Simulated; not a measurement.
## Li3VO4 (Pmn2_1):H_i (+1), local modes and isotope shifts

Aim: the vibrational modes that H_i brings to Li3VO4 (Pmn2_1) at charge +1. Model: a cell of 128 host atoms with 1 H put in, relaxed beforehand.

Main program and level: unnamed code; plane-wave PAW DFT, PBEsol; finite-displacement force constants among the atoms nearest to a defect, the others at rest.

## 1. Set-up

The cell holds 129 atoms: 48 Li, 16 V, 64 O and 1 H. Cell: a = 12.572 Å, b = 10.836 Å, c = 9.843 Å, α = 90.0°, β = 90.0°, γ = 90.0°. It derives from Li3VO4 (space group Pmn2_1). Nearest the centre at fractional (0.307, 0.378, 0.278): V8 at 0.88 Å, O13 at 0.98 Å, H129 at 1.71 Å, O16 at 2.11 Å, O12 at 2.12 Å, O46 at 2.19 Å, Li3 at 2.50 Å, Li70 at 2.67 Å. The cell carries charge +1.

The cell's shortest repeat is 9.8 Å.

## 2. Vibrational modes, charge +1

Forces under small displacements give the force constants. A mode that lives on the defect needs only the atoms around it, at up to six displacements each.

The 5 atoms nearest to the defect's light atom are displaced in turn, the others stay at rest.

phon.qp1/input.yaml reads:

```yaml
crystal:
  lattice:
    - [12.57202433, 0.0, 0.0]
    - [0.0, 10.83592133, 0.0]
    - [0.0, 0.0, 9.84331472]
  atoms:
    - { symbol: Li, position: [0.12114111745, 0.33295218248, 0.0055927904] }
    - { symbol: Li, position: [0.12511908429, 0.16368263571, 0.25358748244] }
    - { symbol: Li, position: [0.37615403592, 0.16269320673, 0.2548941076] }
    - { symbol: Li, position: [0.37855547172, 0.33223581729, -0.00626445427] }
    - { symbol: Li, position: [0.24833873834, 0.08304505886, 0.00675321827] }
    - { symbol: Li, position: [-0.00245316248, 0.41817365484, 0.25402417187] }
[... 1 atom line left out ...]
    - { symbol: V, position: [0.25091339656, 0.41898074266, 0.24982615109] }
    - { symbol: O, position: [0.11162805019, 0.16115885491, 0.05567284014] }
[... 1 atom line left out ...]
    - { symbol: O, position: [0.38703386728, 0.16249795238, 0.05425942698] }
    - { symbol: O, position: [0.14207123058, 0.34231002334, 0.30428273082] }
    - { symbol: O, position: [0.37533110136, 0.34528314934, 0.30737916848] }
    - { symbol: O, position: [0.25026810324, 0.06759951683, 0.30313905129] }
[... 1 atom line left out ...]
    - { symbol: O, position: [0.25271969307, 0.41388921563, 0.07898943989] }
    - { symbol: Li, position: [0.12075821794, 0.33347987316, 0.50626713729] }
[... 2 atom lines left out ...]
    - { symbol: Li, position: [0.37563974588, 0.32185984176, 0.58393041332] }
    - { symbol: Li, position: [0.24817863855, 0.08199616494, 0.50482608462] }
[... 3 atom lines left out ...]
    - { symbol: O, position: [0.11176531037, 0.16108449759, 0.55503846561] }
[... 1 atom line left out ...]
    - { symbol: O, position: [0.38584741606, 0.15296516245, 0.56072119494] }
[... 4 atom lines left out ...]
    - { symbol: O, position: [0.24541571521, 0.41616039333, 0.57657438792] }
[... 1 atom line left out ...]
    - { symbol: Li, position: [0.1214221924, 0.67096487012, 0.25304412491] }
    - { symbol: Li, position: [0.37472104903, 0.67125844106, 0.24936961236] }
[... 1 atom line left out ...]
    - { symbol: Li, position: [0.24888682292, 0.58898189539, 0.00289416016] }
[... 5 atom lines left out ...]
    - { symbol: O, position: [0.38682512114, 0.66026049916, 0.05171396084] }
[... 2 atom lines left out ...]
    - { symbol: O, position: [0.24829898594, 0.56647204295, 0.30209140499] }
[... 6 atom lines left out ...]
    - { symbol: Li, position: [0.24634252908, 0.58656213862, 0.50704755834] }
[... 5 atom lines left out ...]
    - { symbol: O, position: [0.38560158751, 0.65908611203, 0.54972258053] }
[... 10 atom lines left out ...]
    - { symbol: Li, position: [0.51302067184, 0.42258945963, 0.23520640757] }
[... 3 atom lines left out ...]
    - { symbol: O, position: [0.4993245439, 0.08566127104, 0.32822370712] }
[... 1 atom line left out ...]
    - { symbol: O, position: [0.63784520209, 0.33997030686, 0.30185140484] }
[... 2 atom lines left out ...]
    - { symbol: O, position: [0.49941111138, 0.4343653719, 0.04277471651] }
[... 15 atom lines left out ...]
    - { symbol: O, position: [0.49005661368, 0.42831750431, 0.54037606514] }
[... 7 atom lines left out ...]
    - { symbol: V, position: [0.49911084246, 0.58676912258, -0.00600027537] }
[... 2 atom lines left out ...]
    - { symbol: O, position: [0.49799441095, 0.58648938233, 0.32055191746] }
[... 12 atom lines left out ...]
    - { symbol: V, position: [0.49658951094, 0.58312905829, 0.49395471335] }
[... 9 atom lines left out ...]
    - { symbol: H, position: [0.4083939863, 0.37794820359, 0.39267855008] }
  host:
    repeats: [2, 2, 2]
    atoms:
      - { symbol: Li, position: [0.24748817, 0.66811013, 0.01017889] }
      - { symbol: Li, position: [0.25251183, 0.33188987, 0.51017889] }
      # ... 14 more atoms of the perfect host
total_charge: 1
basis:
  ecutwfc: 420
  xc_grid: 2
hamiltonian:
  xc: pbesol
kpoints:
  mp_grid: { grid: [1, 1, 1] }
scf:
  occupations: { method: fermi_dirac, width: 0.01 }
  max_iter: 100
output: {}
checkpoint:
  read: "../qp1.relax_smeared.run"
  write: "../phon.qp1.run"
  compress: false
  write_wavefunctions: false
  write_every: 100000
phonons:
  supercell: [1, 1, 1]
  displaced_sites: [12, 19, 69, 94, 128]
```

The run is started by

```sh
dft run input.yaml --threads 4 --pin off --max-ram 7536MiB --backend cpu --events-out ev --progress --plain --runs-dir out
```

Numbers of over 12 decimals in the logs are rounded to 6 here.

Log:

```text
[... repeated set-up lines and file paths are left out, and long positions are rounded to six places ...]
Engine: dft, x86_64-unknown-linux-gnu
Pseudopotentials: kind: paw
Pseudopotential: Li, paw, valence charge 3, recommended cutoff 420 eV (normal), Li.paw
Pseudopotential: V, paw, valence charge 13, recommended cutoff 420 eV (normal), V.paw
Pseudopotential: O, paw, valence charge 6, recommended cutoff 420 eV (normal), O.paw
Pseudopotential: H, paw, valence charge 1, recommended cutoff 420 eV (normal), H.paw
Functional definition: PBEsol
  exchange = pbesol_x
  correlation = pbesol_c
Crystal: 129 atoms, lattice volume = 1340.950 Å³
Basis set: ecut = 420 eV, 26219 PW (Γ), exchange–correlation on 180×150×144 points (8 copies of the dense FFT grid, shifted against one another)
Bands: 497, of which v1, the nominal top of the filled ones, is band 368 counted from 1 (367 counted from 0)
Symmetry: 1 space group operations
k-points: 1
Non-local potential: Li, projectors of the file, l = 0: 3, l = 1: 2, l = 2: 1
Non-local potential: V, projectors of the file, l = 0: 3, l = 1: 2, l = 2: 3, l = 3: 1
Non-local potential: O, projectors of the file, l = 0: 2, l = 1: 2, l = 2: 1
Non-local potential: H, projectors of the file, l = 0: 2, l = 1: 1
PAW form: soft (Blöchl's): semilocal exchange-correlation on the pseudo side does not see the compensation charge
PAW frozen core: V, regenerated for the run's functional, and the local potential with it (the file was generated under x = pbe(κ = 0.804, μ = 0.219515), c = pbe(β = 0.066725))
PAW frozen core: O, regenerated for the run's functional, and the local potential with it (the file was generated under x = pbe(κ = 0.804, μ = 0.219515), c = pbe(β = 0.066725))
PAW one-centre angular grid: Li, 110 points (default); XC on 64 Gauss nodes
PAW one-centre angular grid: V, 590 points (default); XC on 64 Gauss nodes
PAW one-centre angular grid: O, 110 points (default); XC on 64 Gauss nodes
PAW one-centre angular grid: H, 110 points (default); XC on 64 Gauss nodes
Initial density: read from a saved state, or passed on in memory by an earlier SCF of this step, an earlier step, the calling program or the single point that the run made first
Initial wavefunctions: those read from a saved state, or passed on in memory by an earlier step or the calling program
Functional: x = pbesol(κ = 0.804, μ = 0.123457), c = pbesol(β = 0.046)
iter 1 solved again at ethr=1.31e-11 eV; its pass at ethr=3.10e-3 eV (dr2=9.66e-8 eV) is discarded
SCF iter   1: F=—  HF=-91967.433367 eV  |F-HF|=—  |Δ(HF+E_count)|=         —  Δρ=2.67e-6  dr2=9.65e-8  ethr=1.31e-11  ⟨swp⟩=1.0  Hψ=1370  notcnv=0
preconditioner: auto → Resta (q_TF=auto, 2.469 Å⁻¹)  ε∞=4.8  [insulator: Δε(μ)=3.283 eV  Ē_g=11.847 eV  σ=0.010 eV  W_gap=1.00  n_scr=350 (ndim 8)  ℏωp=22.9 eV  f_vac=0.039  D(μ)=0.00/eV (n_scr^D=0)  ε∞_Penn≈4.8]
SCF iter   2: F=—  HF=-91967.433367 eV  |F-HF|=—  |Δ(HF+E_count)|=   1.96e-9  Δρ=1.76e-6  dr2=5.43e-8  ethr=1.31e-11  ⟨swp⟩=2.0  Hψ=606  notcnv=0
SCF iter   3: F=—  HF=-91967.433367 eV  |F-HF|=—  |Δ(HF+E_count)|=   5.22e-9  Δρ=1.78e-6  dr2=5.45e-8  ethr=7.37e-12  ⟨swp⟩=2.0  Hψ=809  notcnv=0
SCF iter   4: F=—  HF=-91967.433367 eV  |F-HF|=—  |Δ(HF+E_count)|=   3.71e-9  Δρ=4.98e-7  dr2=3.83e-9  ethr=7.37e-12  ⟨swp⟩=2.0  Hψ=795  notcnv=0
SCF iter   5: F=—  HF=-91967.433367 eV  |F-HF|=—  |Δ(HF+E_count)|=  1.89e-10  Δρ=2.69e-7  dr2=9.45e-10  ethr=1.00e-12  ⟨swp⟩=2.0  Hψ=691  notcnv=0
SCF iter   6: F=—  HF=-91967.433367 eV  |F-HF|=—  |Δ(HF+E_count)|=  4.37e-11  Δρ=1.49e-7  dr2=3.24e-10  ethr=1.00e-12  ⟨swp⟩=1.0  Hψ=497  notcnv=0
SCF iter   7: F=—  HF=-91967.433367 eV  |F-HF|=—  |Δ(HF+E_count)|=  2.91e-11  Δρ=6.70e-8  dr2=6.39e-11  ethr=1.00e-12  ⟨swp⟩=1.0  Hψ=497  notcnv=0
SCF iter   8: F=-91967.433367 eV  HF=-91967.433367 eV  |F-HF|=0.00e0  |Δ(HF+E_count)|=  1.46e-11  Δρ=2.40e-8  dr2=1.05e-11  ethr=1.00e-12  ⟨swp⟩=3.0  Hψ=1173  notcnv=0
[...]
SCF 7 converged in 10 iterations: F = -91967.433269 eV  dr2 = 1.08e-12
[...]
SCF 8 converged in 12 iterations: F = -91967.433349 eV  dr2 = 2.95e-12
[...]
SCF 9 converged in 10 iterations: F = -91967.433351 eV  dr2 = 1.13e-12
[...]
SCF 10 converged in 12 iterations: F = -91967.433345 eV  dr2 = 2.74e-12
[...]
SCF 11 converged in 10 iterations: F = -91967.433342 eV  dr2 = 1.11e-12
[...]
SCF 12 converged in 12 iterations: F = -91967.433356 eV  dr2 = 4.00e-12
[...]
SCF 13 converged in 10 iterations: F = -91967.433353 eV  dr2 = 1.00e-12
[...]
SCF 14 converged in 12 iterations: F = -91967.433341 eV  dr2 = 2.06e-12
[...]
SCF 27 converged in 10 iterations: F = -91967.433351 eV  dr2 = 1.08e-12
[...]
SCF 28 converged in 12 iterations: F = -91967.433358 eV  dr2 = 4.08e-12
[...]
SCF 29 converged in 10 iterations: F = -91967.433354 eV  dr2 = 9.91e-13
[...]
SCF 30 converged in 12 iterations: F = -91967.433350 eV  dr2 = 2.40e-12
[...]
SCF 31 converged in 10 iterations: F = -91967.433350 eV  dr2 = 1.13e-12
SCF converged after 8 iterations
Free energy (F): -91967.433367 eV
Harris-Foulkes:  -91967.433367 eV  (|F-HF|=0.00e0)
Internal energy: -91967.433367 eV  (E = F + TS)
E sigma→0 (E₀):  -91967.433367 eV
Fermi energy:    4.796877 eV
--- Per-component energies (eV) ---
  E_band       = -9862.260349
  E_kinetic    = 17672.028433
  E_local      = -58261.043256  (includes V_loc(G=0)·N_el)
  E_nonlocal   = 719.607858
  E_hartree    = 22625.558863
  E_xc         = -7267.330130
  E_vxc        = -9310.880540  (∫ρ·V_xc dr)
  E_paw        = -28029.907658  (= ΣΔE_a)
  E_vpaw       = -5933.252247  (= ΣTr[D̂ρ^β])
  E_aug_tail   = 0.161773  (compensation charges beyond the density's cutoff)
  E_ewald      = -39431.162541
  E_core_change = 4.653292  (= ΣΔE_core)
  E_smearing   = -0.000000  (= −TS)
  E_closure    = -0.000000  (closes the sum)
  E_deformation_potential = 15.041840  (in the stress; not in F)
  Σ components = -91967.433367   (vs F -91967.433367, Δ=0.00e0)
--- Forces (eV/Å), atoms counted from 1 ---
  atom   1  Li    -0.00014021    -0.00014708    -0.00012997
  atom   2  Li    -0.00021137    -0.00009308     0.00002524
  atom   3  Li     0.00032073    -0.00031176    -0.00012487
  atom   4  Li     0.00030765    -0.00014822    -0.00002854
  [... 3 atoms left out ...]
  atom   8  V     -0.00180644     0.00007991    -0.00079161
  [... 3 atoms left out ...]
  atom  12  O      0.00013416     0.00037257     0.00029429
  atom  13  O      0.00151747     0.00104755     0.00029781
  [... 2 atoms left out ...]
  atom  16  O      0.00029543    -0.00014444     0.00007860
  [... 15 atoms left out ...]
  atom  32  O      0.00063537    -0.00013985    -0.00113442
  [... 13 atoms left out ...]
  atom  46  O     -0.00003499     0.00037272     0.00033107
  [... 23 atoms left out ...]
  atom  70  Li     0.00082671     0.00071627    -0.00005590
  [... 58 atoms left out ...]
  atom 129  H     -0.00087310    -0.00210753    -0.00145464
  max |Σ_I F_I| component: 1.03e-4 eV/Å
--- Band table (eV) ---
  k-point 0: bands = ["-60.4588", "-59.9452", "-59.9193", "-59.8017", [... 489 left out ...] "13.8678", "13.9234", "13.9657", "14.1058"]
--- Phonons: 30 displaced members + reference (amplitude 0.0025 Å, Σ member SCF iterations 331) ---
  symmetry images taken by strict's conditions (phonons.symmetry_images: auto; settled by no image being taken that strict refuses)
  force constants formed among 5 of 129 sites (O 12, Li 19, Li 69, O 94, H 128); the other 124 at rest. The modes move the named sites alone.
  the frequencies, the zero-point energy and the sums are of the block with the acoustic sum rule laid on its rows. Row sums over every site: 6.4e-4 eV/Å² at the most
  transpose residual: 3.5e-4 eV/Å²
  largest component of a force at the reference: 2.3e-3 eV/Å on a named site, 1.9e-3 eV/Å on a site at rest
  frequencies among the named sites at Γ of the cell (cm⁻¹): 236.51 254.38 271.17 315.00 322.11 352.82 430.75 460.54 504.50 543.15 566.45 690.45 843.51 961.75 3144.18
  unstable modes among the named sites: 0
  frequencies as built, with no sum rule (cm⁻¹): 236.52 254.39 271.18 315.00 322.12 352.83 430.77 460.56 504.50 543.16 566.45 690.45 843.51 961.75 3144.19
  zero-point energy: 0.613554 eV/cell   skipped modes (ω ≤ 0): 0
  not written: the harmonic force-constant file, the file of eigenvectors (these modes' are written with the force constants), the density of states and the dispersion, which are of every site
```

Elapsed: 7.2 min, on 4 threads of Intel Xeon Platinum 8375C at 2.90GHz (Ice Lake), shared host; peak memory 2.4 GiB; 27 min of CPU time.

In the SCF lines HF is the Harris–Foulkes energy and dr2 the Hartree energy of the density residual, in eV; the loop may stop once dr2 is under the threshold and the program's other checks hold. Hψ counts applications of the Hamiltonian.

Frequencies (cm⁻¹): 237, 254, 271, 315, 322, 353, 431, 461, 504, 543, 566, 690, 844, 962, 3144.

The highest modes, neighbours within 0.3 cm⁻¹ together, with the atoms that hold the largest share of the mass-weighted motion:

```csv
mode (cm⁻¹),modes,mostly on,share
3144,1,H129,0.94
962,1,H129,0.93
844,1,H129,0.83
690,1,O95,0.90
566,1,O13,0.90
543,1,Li20,0.96
504,1,Li20,0.83
461,1,Li70,0.94
431,1,Li70,0.89
353,1,Li70,0.88
322,1,O95,0.69
315,1,Li20,0.48
```

Displacements in the mode at 3144 cm⁻¹, the longest set to 1:

```
atom      x      y      z
H129  -0.39  -0.34  -0.86
 O13   0.03   0.02   0.05
```

The same force constants with one atom's mass changed (harmonic; one of equivalent atoms and modes; a selection: the three modes with most weight on each atom were tried, and rows pass where the shift fits the atom's share). 0.113 u is the muon, whose zero-point motion makes the harmonic value poor.

```csv
atom,mass (u),new mass (u),mode (cm⁻¹),with the new mass (cm⁻¹),old over new
H129,1.008,0.113,3144,9112,0.345
H129,1.008,0.113,962,2786,0.345
H129,1.008,2.014,3144,2294,1.371
H129,1.008,2.014,962,706,1.363
H129,1.008,2.014,844,628,1.343
H129,1.008,3.016,3144,1931,1.628
H129,1.008,3.016,962,618,1.556
O95,15.999,17.999,690,655,1.055
O13,15.999,17.999,566,535,1.058
O13,15.999,17.999,271,260,1.045
O95,15.999,17.999,254,246,1.033
O13,15.999,17.999,236,226,1.048
```

## 3. Results

```json
{"atoms displaced": "5", "highest modes": "3144, 962, 844, 690 cm⁻¹", "highest mode lies on": "H129, share 0.94"}
```

What this shows: The highest mode among the displaced atoms lies at 3144 cm⁻¹, with a share of 0.94 on H129. More than 3 % above the host's highest zone-centre mode (924 cm⁻¹, from a linear-response run of the host's unit cell, which may be at another functional or a lower cutoff, so it is good to some per cent) lie 3144 cm⁻¹ (H129), 962 cm⁻¹ (H129). A mode above the host's spectrum can't spread into the crystal, and holding atoms can only lower the highest mode, so that one is local unless the host has higher modes off the zone centre. In the relaxed cell the nearest neighbours of H129 are O13 at 1.00 Å, O95 at 1.86 Å and Li20 at 2.02 Å. Deuterium moves the 3144 cm⁻¹ mode to 2294 cm⁻¹, a ratio of 1.371 against √2 = 1.414 for a hydrogen on a fixed wall. These values are harmonic: anharmonicity lowers a free stretch of hydrogen by some per cent, and for hydrogen in a short hydrogen bond or a bridge it is much larger. Limits: harmonic modes at zero temperature, the far atoms held, one cell of 129 atoms sampled at the zone centre, and PBEsol's own bond lengths, which move frequencies by a few per cent.

[Logs are printed without paths, hosts, clocks, repeated set-up lines and the standing remarks that a program may print on its own settings, such as how far it seeks lower states.]

[Hosts, paths, dates, database ids (printed as entryN), source tags and the programs' standing remarks are cut or masked in the printed files.]

[For some hosts the program warned that the k-mesh of the response run may be too coarse for force constants and the static dielectric constant; such warnings are not shown here.]
